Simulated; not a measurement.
**ZnSe (Stilleite, F-43m) under uniaxial strain along [110]**

Aim: how do the optical modes of ZnSe (Stilleite, F-43m) shift and split under this strain?

Program: an electronic-structure code. Level of theory: DFT PBE, scalar-relativistic, plane waves, PAW; PAW set soft_1. Results are calculated unless marked as measured.

This is a report of a sequence of runs, with most program output left out.

## Step 1: The starting structure

It takes space group F-43m (No. 216, cubic). Conventional cell: a = 5.668 Å, b = 5.668 Å, c = 5.668 Å, α = 90.00°, β = 90.00°, γ = 90.00°. Nearest to Zn lie 4 Se at 2.45 Å. Nearest to Se lie 4 Zn at 2.45 Å. Farther neighbours and most contacts between anions are not listed.

## Step 2: Relaxation

The cell and atoms are relaxed, since residual forces and stress would shift the frequencies.

The input, input.yaml:

```yaml
crystal:
  lattice:
    - [0.0, 2.8338, 2.8338]
    - [2.8338, 0.0, 2.8338]
    - [2.8338, 2.8338, 0.0]
  atoms:
    - { symbol: Zn, position: [0.0, 0.0, 0.0] }
    - { symbol: Se, position: [0.75, 0.75, 0.75] }
kpoints:
  mp_grid: { grid: [8, 8, 8] }
hamiltonian:
  xc: pbe
  pseudopotentials: { kind: paw, paw: { folder: soft_1 } }
scf:
  occupations: { method: gaussian, width: 0.02 }
output:
  forces: true
  stress: true
  eigenvalues: true
relax:
  adjacent_minimum: "off"
  f_tol: 0.005
  max_steps: 80
  cell: { stress_tol: 0.05 }
```

On the command line:

```sh
$ dft run input.yaml --threads 4 --pin off --max-ram 10240MiB --backend cpu --events-out ev --progress --plain --runs-dir out
```

Elapsed: 2.7 s, on 4 threads of Arm Neoverse V2, shared host; peak memory 0.36 GiB; 9.5 s of CPU time.

Relaxation path:

| step | energy less that of the first step (eV) | largest force component (eV/Å) | pressure (GPa) | volume (Å³) |
| --- | --- | --- | --- | --- |
| 1 | 0.0000 | 0.0000 | 2.11 | 45.51 |
| 2 | -0.0090 | 0.0000 | 0.53 | 46.67 |
| 3 | -0.0095 | 0.0000 | 0.03 | 47.08 |
| 4* | -0.0101 | 0.0000 | 0.03 | 47.08 |

Relaxation steps marked * repeat the geometry before them on a plane-wave basis chosen anew for their cell, so energy and pressure can jump there.

The run keeps the 24 symmetry operations that it works with, so distortions that break them were not tested.

| conventional cell, symmetrised | before | after | change |
| --- | --- | --- | --- |
| a (Å) | 5.668 | 5.732 | +1.1 % |
| b (Å) | 5.668 | 5.732 | +1.1 % |
| c (Å) | 5.668 | 5.732 | +1.1 % |
| volume (Å³/atom) | 22.76 | 23.54 | +3.4 % |

The relaxed structure:

```
Zn Se
1.0
     0.00000    2.86595    2.86595
     2.86595    0.00000    2.86595
     2.86595    2.86595    0.00000
Zn Se
1 1
Direct
  0.00000 0.00000 0.00000
  0.75000 0.75000 0.75000
```

Numbers from this step:

- pressure: 0.02879 GPa
- gap on the k-mesh: 1.151 eV
- volume per atom: 23.54 Å³

In this step the volume went from 22.76 to 23.54 Å³/atom.

## Step 3: Tight relaxation

A first tight relaxation and response on 8×8×8 k points, not shown, drew a warning on the mesh, so the tight relaxation is repeated on 12×12×12 points.

The input, input.yaml:

```yaml
crystal:
  lattice:
    - [0.0, 2.8663144936, 2.8663144936]
    - [2.8663144936, 0.0, 2.8663144936]
    - [2.8663144936, 2.8663144936, 0.0]
  atoms:
    - { symbol: Zn, position: [0.0, 0.0, 0.0] }
    - { symbol: Se, position: [0.75, 0.75, 0.75] }
kpoints:
  mp_grid: { grid: [12, 12, 12] }
hamiltonian:
  xc: pbe
  pseudopotentials: { kind: paw, paw: { folder: soft_1 } }
scf:
  occupations: { method: fixed }
output:
  forces: true
  stress: true
  eigenvalues: true
  write_density: true
  write_potential: true
  elf: true
  volumetric_format: npy
relax:
  adjacent_minimum: "off"
  f_tol: 0.001
  max_steps: 60
  cell: { stress_tol: 0.01 }
```

Wall time 3.3 s (4 threads); peak memory 0.42 GiB.

Little changed from the start: no atom moved by 0.005 Å and no cell edge by 0.1 %.

This step gave:

```yaml
pressure: 0.007081 GPa
gap_on_the_k_mesh: 1.150 eV
volume_per_atom: 23.55 Å³
```

Valence density in the ac plane of a cell with a along [110], b along [-110] and c along [001] of the cube at fractional y = 0.000, with atoms of Zn and Se within 0.2 Å of it. It is the smooth field of the valence electrons, not physical close to the nuclei.

Ten steps, logarithmic in the rise over the least value, from '_' (0 e/Å³) to '@' (43 e/Å³), each cell a mean:
```
%%++..____________..++%%##--..__________..--##
--::..____________..::----..______________..--
..____________________....__________________..
______________________________________________
______________________________________________
______________________________________________
______________________________________________
______________________________________________
__________....__________________......________
______....::::....____________..::::::..______
______..--****--..__________..::++**++::..____
____..::++@@@@++::..________..--##@@##--..____
____..::==%%%%==::..________..--**%%**--..____
::......::====::......::......::--==--::......
**--................--**++::..............::++
@@**::..________..::**@@%%--..__________..--%%
```
Columns run along a (8.1 Å), rows up along c (5.7 Å), edges of the conventional cell, whose origin can differ from the input's. Atoms in or near the plane, at fractional coordinates: Zn at (0.50, 0.00), Zn at (0.00, 0.00), Se at (0.75, 0.25), Se at (0.25, 0.25).

ELF in the ac plane of a cell with a along [110], b along [-110] and c along [001] of the cube at fractional y = 0.000, with atoms of Zn and Se within 0.2 Å of it. It is the smooth field of the valence electrons, not physical close to the nuclei.

Ten even steps from '_' (0.00) to '@' (0.80), each cell a mean:
```
____..::::----::::..______..::::------::::..__
....::....____....::..__....::....__....::....
..::....________....::........__________......
......____________............__________......
..____________________....__________________..
______________________________________________
________........________________......________
______::--++++--..__________..::==++==::..____
____::++##%%%%##++::______..==**%%%%%%**--..__
__..++%%@@@@@@@@%%++..____--**%%@@@@@@%%**--__
__--##@@%%****%%%%##--__..++%%@@##++##@@%%++..
..==%%@@##::::##@@%%==..::**@@%%==..==%%@@**::
::--##@@%%--==%%@@##--::::++@@@@++--**@@@@++::
..::==@@@@%%%%@@@@==::....--##@@@@%%@@@@##--..
__..::**@@@@@@@@**::..____..==%%@@@@@@%%--..__
____..--**####**--..______..::==######==::____
```
Columns run along a (8.1 Å), rows up along c (5.7 Å), edges of the conventional cell, whose origin can differ from the input's. Atoms in or near the plane, at fractional coordinates: Zn at (0.50, 0.00), Zn at (0.00, 0.00), Se at (0.75, 0.25), Se at (0.25, 0.25).

Electrostatic potential energy in the ac plane of a cell with a along [110], b along [-110] and c along [001] of the cube at fractional y = 0.000, with atoms of Zn and Se within 0.2 Å of it. With pseudopotentials it is smooth inside the atoms' cores, unlike the true potential.

Values in eV, 9 rows by 16 columns, each cell a mean:
```
-42 -17   7  10  10   8  -5 -38 -42 -17   7  10  10   8  -5 -38
  0   6   9  10  11  10   8   2   0   6   9  10  11  10   8   2
 10  10  11  11  11  11  10  10  10  10  11  11  11  11  10  10
 11  11  11  10  10  11  11  11  11  11  11  10  10  11  11  11
 11  11  10   8   8   9  11  11  11  11  10   8   8   9  11  11
 11   9   2  -7  -7  -3   8  11  11   9   2  -7  -7  -3   8  11
  9   7  -7   5  10  -9   4   9   9   7  -7   5  10  -9   4   9
-10   1  -2  -7  -4  -6   3  -7 -10   1  -2  -7  -4  -6   3  -7
-47 -23   5   5   4   6  -9 -44 -47 -23   5   5   4   6  -9 -44
```
Columns run along a (8.1 Å; values clipped at the 3rd and 97th percentile), rows up along c (5.7 Å), edges of the conventional cell, whose origin can differ from the input's. Atoms in or near the plane, at fractional coordinates: Zn at (0.50, 0.00), Zn at (0.00, 0.00), Se at (0.75, 0.25), Se at (0.25, 0.25).

The forces vanish by symmetry and the pressure is 0.007 GPa, within the tolerances set. The cell now holds 23.55 Å³/atom.

## Step 4: Zone-centre response at rest

The modes at rest are the reference of the series, and the response to a field gives the dielectric tensor and the Born charges.

input.yaml, the sections that differ from step 3:

```yaml
output:
  eigenvalues: true
phonons:
  method: dfpt
  dielectric: true
  rigid_motions: translations
# crystal, kpoints, hamiltonian, scf: as in step 3
# relax: removed
```

The job ended after 47 s (4 threads; peak memory 1.4 GiB; 3 min of CPU time).

Numbers from this step:

```yaml
sum_rule_residual_before_enforcement: 2.95e-5 eV/Å²
miss_of_the_charge_sum_rule: 6.24e-4 e
estimated_error_of_the_dielectric_tensor: 0.02015
estimated_error_of_the_born_charges: 0.01689 e
point_group: -43m
highest_optical_mode_at_the_zone_centre_no_lo_to_term: 194.6 cm⁻¹
lowest_optical_zone_centre_mode: 194.6 cm⁻¹
mean_high_frequency_dielectric_constant: 7.362
largest_born_charge_third_of_the_trace: 2.100 e
mean_static_dielectric_constant: 10.76
top_of_the_zone_centre_spectrum_with_the_field: 235.3 cm⁻¹
```

Without the LO-TO term. Patterns of degenerate modes are one choice out of their space. The modes at Γ (shares of kinetic energy by element, %):

| mode | frequency (cm⁻¹) | symmetry | Zn % | Se % |
| --- | --- | --- | --- | --- |
| 1 | 0.0 | acoustic | 45 | 55 |
| 2 | 0.0 | acoustic | 45 | 55 |
| 3 | 0.0 | acoustic | 45 | 55 |
| 4 | 194.6 | T2 | 55 | 45 |
| 5 | 194.6 | T2 | 55 | 45 |
| 6 | 194.6 | T2 | 55 | 45 |

Displacements in mode 5 (194.6 cm⁻¹), the largest set to 1:
```
Zn1  0.00  1.00  0.00
Se2  0.00 -0.83  0.00
```

Optical modes at the zone centre, without and with the macroscopic field of the longitudinal modes; each column is sorted by frequency, so a row need not hold one and the same mode. Modes with and without the field, by row:

| rank among optical modes | no field (cm⁻¹) | q along (1, 0, 0) (cm⁻¹) |
| --- | --- | --- |
| 1 | 194.6 | 194.6 |
| 2 | 194.6 | 194.6 |
| 3 | 194.6 | 235.3 |

Born charge (rows field, columns displacement) (e), principal values of the symmetric part by kind of site:

| atom | atoms with these values | low | middle | high | mean |
| --- | --- | --- | --- | --- | --- |
| Zn1 | 1 | 2.10 | 2.10 | 2.10 | 2.10 |
| Se2 | 1 | -2.10 | -2.10 | -2.10 | -2.10 |

In full for Se2:

```
-2.10  0.00  0.00
 0.00 -2.10  0.00
 0.00  0.00 -2.10
```

High-frequency dielectric tensor:

```
7.36 0.00 0.00
0.00 7.36 0.00
0.00 0.00 7.36
```

Static dielectric tensor (ions relaxed, fixed cell):

```
10.76  0.00  0.00
 0.00 10.76  0.00
 0.00  0.00 10.76
```

Transverse modes. Infrared lines, with heights relative to the strongest:

| position (cm⁻¹) | label | relative intensity |
| --- | --- | --- |
| 195 | T2 | 100 |

Before it was imposed, the acoustic sum rule was missed by 2.9e-5 eV/Å² and the charge sum rule by 6.2e-4 e. Small misses are needed for a sound result but don't prove that mesh and cutoff are converged. The lowest optical mode is real, 195 cm⁻¹.

The log warns of the k mesh: “the force constants stand on the 12×12×12 k-mesh, whose period is 12.09 times the interband length at k = (0.0000, 0.0000, 0.0000), direct gap 1.150 eV, under 14: take them and everything formed from them as unconverged”. So the frequencies of this run count as unconverged too.

## Step 5: A member of the series: uniaxial strain of +4 % along [110]

The cell takes a uniaxial strain of +4 % along [110]. The strained length and the angles are held, while the rest of the cell and the atoms relax.

The input, input.yaml:

```yaml
crystal:
  lattice:
    - [0.0568250447, 2.9241420287, 2.816779751]
    - [2.9241420287, 0.0568250447, 2.816779751]
    - [2.9809670732, 2.9809670732, -2.0e-10]
  atoms:
    - { symbol: Zn, position: [-0.0022496416, -0.0022496416, 0.0022496416] }
    - { symbol: Se, position: [0.7522496416, 0.7522496416, 0.7477503584] }
  conventional_axes: [[0, 0, 1], [1, -1, 0], [1, 1, -1]]
kpoints:
  mp_grid: { grid: [12, 12, 12] }
hamiltonian:
  xc: pbe
  pseudopotentials: { kind: paw, paw: { folder: soft_1 } }
scf:
  occupations: { method: gaussian, width: 0.02 }
output:
  forces: true
  stress: true
  eigenvalues: true
relax:
  adjacent_minimum: "off"
  f_tol: 0.001
  max_steps: 60
  cell: { stress_tol: 0.01, fix: [a, angles] }
```

Elapsed: 25 s, on 4 threads; peak memory 0.59 GiB; 99 s of CPU time.

Relaxation path:

| step | energy less that of the first step (eV) | largest force component (eV/Å) | pressure (GPa) | volume (Å³) |
| --- | --- | --- | --- | --- |
| 1 | 0.0000 | 0.0315 | -1.18 | 48.15 |
| 2 | -0.0005 | 0.0143 | -0.97 | 47.94 |
| 3 | -0.0006 | 0.0005 | -0.90 | 47.87 |
| 4 | -0.0006 | 0.0000 | -0.91 | 47.87 |
| 5* | -0.0005 | 0.0000 | -0.91 | 47.87 |

Relaxation steps marked * repeat the geometry before them on a plane-wave basis chosen anew for their cell, so energy and pressure can jump there.

Forces are held to the 4 operations that the run works with; a distortion that breaks them can't arise in this run.

| conventional cell, symmetrised | before | after | change |
| --- | --- | --- | --- |
| a (Å) | 4.055 | 4.056 | +0.0 % |
| b (Å) | 4.216 | 4.216 | -0.0 % |
| c (Å) | 5.634 | 5.600 | -0.6 % |
| volume (Å³/atom) | 24.08 | 23.94 | -0.6 % |

Final coordinates:

```cif
data_structure
_symmetry_space_group_name_H-M 'P 1'
_symmetry_Int_Tables_number 1
_cell_length_a 4.0490
_cell_length_b 4.0490
_cell_length_c 4.2157
_cell_angle_alpha 58.628
_cell_angle_beta 58.628
_cell_angle_gamma 60.110
_cell_volume 47.87
loop_
_atom_site_label
_atom_site_type_symbol
_atom_site_fract_x
_atom_site_fract_y
_atom_site_fract_z
_atom_site_occupancy
Zn1 Zn 0.99707 0.99707 0.00293 1
Se2 Se 0.75293 0.75293 0.74707 1
```

This step gave:

```yaml
pressure: -0.9063 GPa
gap_on_the_k_mesh: 0.9950 eV
volume_per_atom: 23.94 Å³
```

The largest force component left is 0.023 meV/Å.

## Step 6: Modes of this member: uniaxial strain of +4 % along [110]

The zone-centre modes follow for uniaxial strain of +4 % along [110].

input.yaml, the sections that differ from step 5:

```yaml
crystal:
  lattice:
    - [0.0565517582, 2.9244153152, 2.7998512222]
    - [2.9244153152, 0.0565517582, 2.7998512222]
    - [2.9809670732, 2.9809670732, -2.0e-10]
  atoms:
    - { symbol: Zn, position: [-0.0029327163, -0.0029327163, 0.0029327163] }
    - { symbol: Se, position: [0.7529327163, 0.7529327163, 0.7470672837] }
scf:
  occupations: { method: fixed }
output:
  eigenvalues: true
phonons:
  method: dfpt
# kpoints, hamiltonian: as in step 5
# relax: removed
```

Wall time 47 s (4 threads); peak memory 1.4 GiB; 3 min of CPU time.

Numbers from this step:

```
sum-rule residual before enforcement                    : 6.34e-5 eV/Å²
point group                                             : mm2
highest optical mode at the zone centre (no LO-TO term) : 195.1 cm⁻¹
lowest optical zone-centre mode                         : 181.7 cm⁻¹
```

Without the LO-TO term. Patterns of degenerate modes are one choice out of their space. The modes at Γ (shares of kinetic energy by element, %):

| mode | frequency (cm⁻¹) | symmetry | Zn % | Se % |
| --- | --- | --- | --- | --- |
| 1 | 0.0 | acoustic | 45 | 55 |
| 2 | 0.0 | acoustic | 45 | 55 |
| 3 | 0.0 | acoustic | 45 | 55 |
| 4 | 181.7 | B2 | 55 | 45 |
| 5 | 187.9 | A1 | 55 | 45 |
| 6 | 195.1 | B1 | 55 | 45 |

Displacements in mode 4 (181.7 cm⁻¹), the largest set to 1:
```
Zn1  1.00  1.00  0.00
Se2 -0.83 -0.83  0.00
```

Displacements in mode 6 (195.1 cm⁻¹), the largest set to 1:
```
Zn1 -1.00  1.00  0.00
Se2  0.83 -0.83  0.00
```

Without the LO-TO term the lowest optical mode is real, 182 cm⁻¹, and the highest lies at 195.1 cm⁻¹.

(Continued in part 2 of 2.)

[Logs are printed without paths, hosts, clocks, repeated set-up lines and the standing remarks that a program may print on its own settings, such as how far it seeks lower states.]

[Hosts, paths, dates, database ids (printed as entryN), source tags and the programs' standing remarks are cut or masked in the printed files.]
